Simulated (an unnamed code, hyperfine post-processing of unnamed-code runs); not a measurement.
# Li2MnP2O8: isotropic lines and sites in a paramagnetic 7Li spectrum

Calculated values: DFT, PBEsol+U, plane-wave PAW, default files (PAW set soft_2), collinear spin, scalar-relativistic (unnamed code), contact and point-dipole shifts scaled to 320 K with Θ = 0 K (a pure Curie law); spin-only moments, above the ordering temperature.

```xyz
26
Lattice="4.6965 -4.0220 0.0000 4.6965 4.0220 0.0000 -4.3627 0.0000 8.0294" Properties=species:S:1:pos:R:3 pbc="T T T"
Mn    1.4245    1.2461    6.0220
Mn    3.6058   -1.2461    2.0073
P    -1.1148   -0.4658    6.9089
P     1.0665    0.4658    2.8943
P     3.9638   -0.4658    5.1351
P     6.1452    0.4658    1.1204
O     0.0764    2.6411    6.1082
O     3.4355   -1.3543    3.9494
O     2.2578   -2.6411    2.0935
O     2.7276   -0.1335    6.0360
O     1.2541    1.3543    7.9640
O    -1.8684    0.7593    7.3518
O     4.9090    0.1335    2.0213
O     0.3130   -0.7593    3.3371
O     4.7173    0.7593    4.6922
O     0.1214   -0.1335    6.0081
O     6.8987   -0.7593    0.6775
O     3.7762   -1.3543    0.0653
O     2.3027    0.1335    1.9934
O     2.7725    2.6411    5.9359
O     1.5948    1.3543    4.0800
O     4.9539   -2.6411    1.9212
Li    1.4457   -2.2866    3.8738
Li    5.7660   -2.2866    0.1409
Li   -0.7356    2.2866    7.8885
Li    3.5846    2.2866    4.1556
```

7Li MAS at 7.05 T (116.7 MHz), 40 kHz, 320 K; contact and dipolar shift alone, no orbital or quadrupolar part; lines under 1.5 % of the strongest are left out. NMR lines, with heights relative to the strongest:

```csv
position (ppm),intensity
-427.4,2.9
-84.5,23
258.3,100
601.2,18
944.1,5.2
```

Q: Find the isotropic shifts among the lines and assign them to the Li sites.

Sidebands are spaced by 343 ppm (the spinning rate over the resonance of 116.7 MHz). An isotropic line need not be the tallest: it is the area-weighted centre of its own family of sidebands, and the one that stays put when the rate is changed. Isotropic shifts: 258 ppm for atom 23 and the 3 atoms equivalent to it (1 Mn through links of 94 to 101° (2)), reduced anisotropy 535 ppm.

Measured cost: 22 s on 4 threads of Intel Xeon 6975P-C (Granite Rapids), shared host (unnamed code, SCF and fields at the nuclei, PBEsol+U, spin-polarised, Li2MnP2O8, 26 atoms, k-mesh 4×4×3, cutoff 420 eV).

[Logs are printed without paths, hosts, clocks, repeated set-up lines and the standing remarks that a program may print on its own settings, such as how far it seeks lower states.]

[Hosts, paths, dates, database ids (printed as entryN), source tags and the programs' standing remarks are cut or masked in the printed files.]
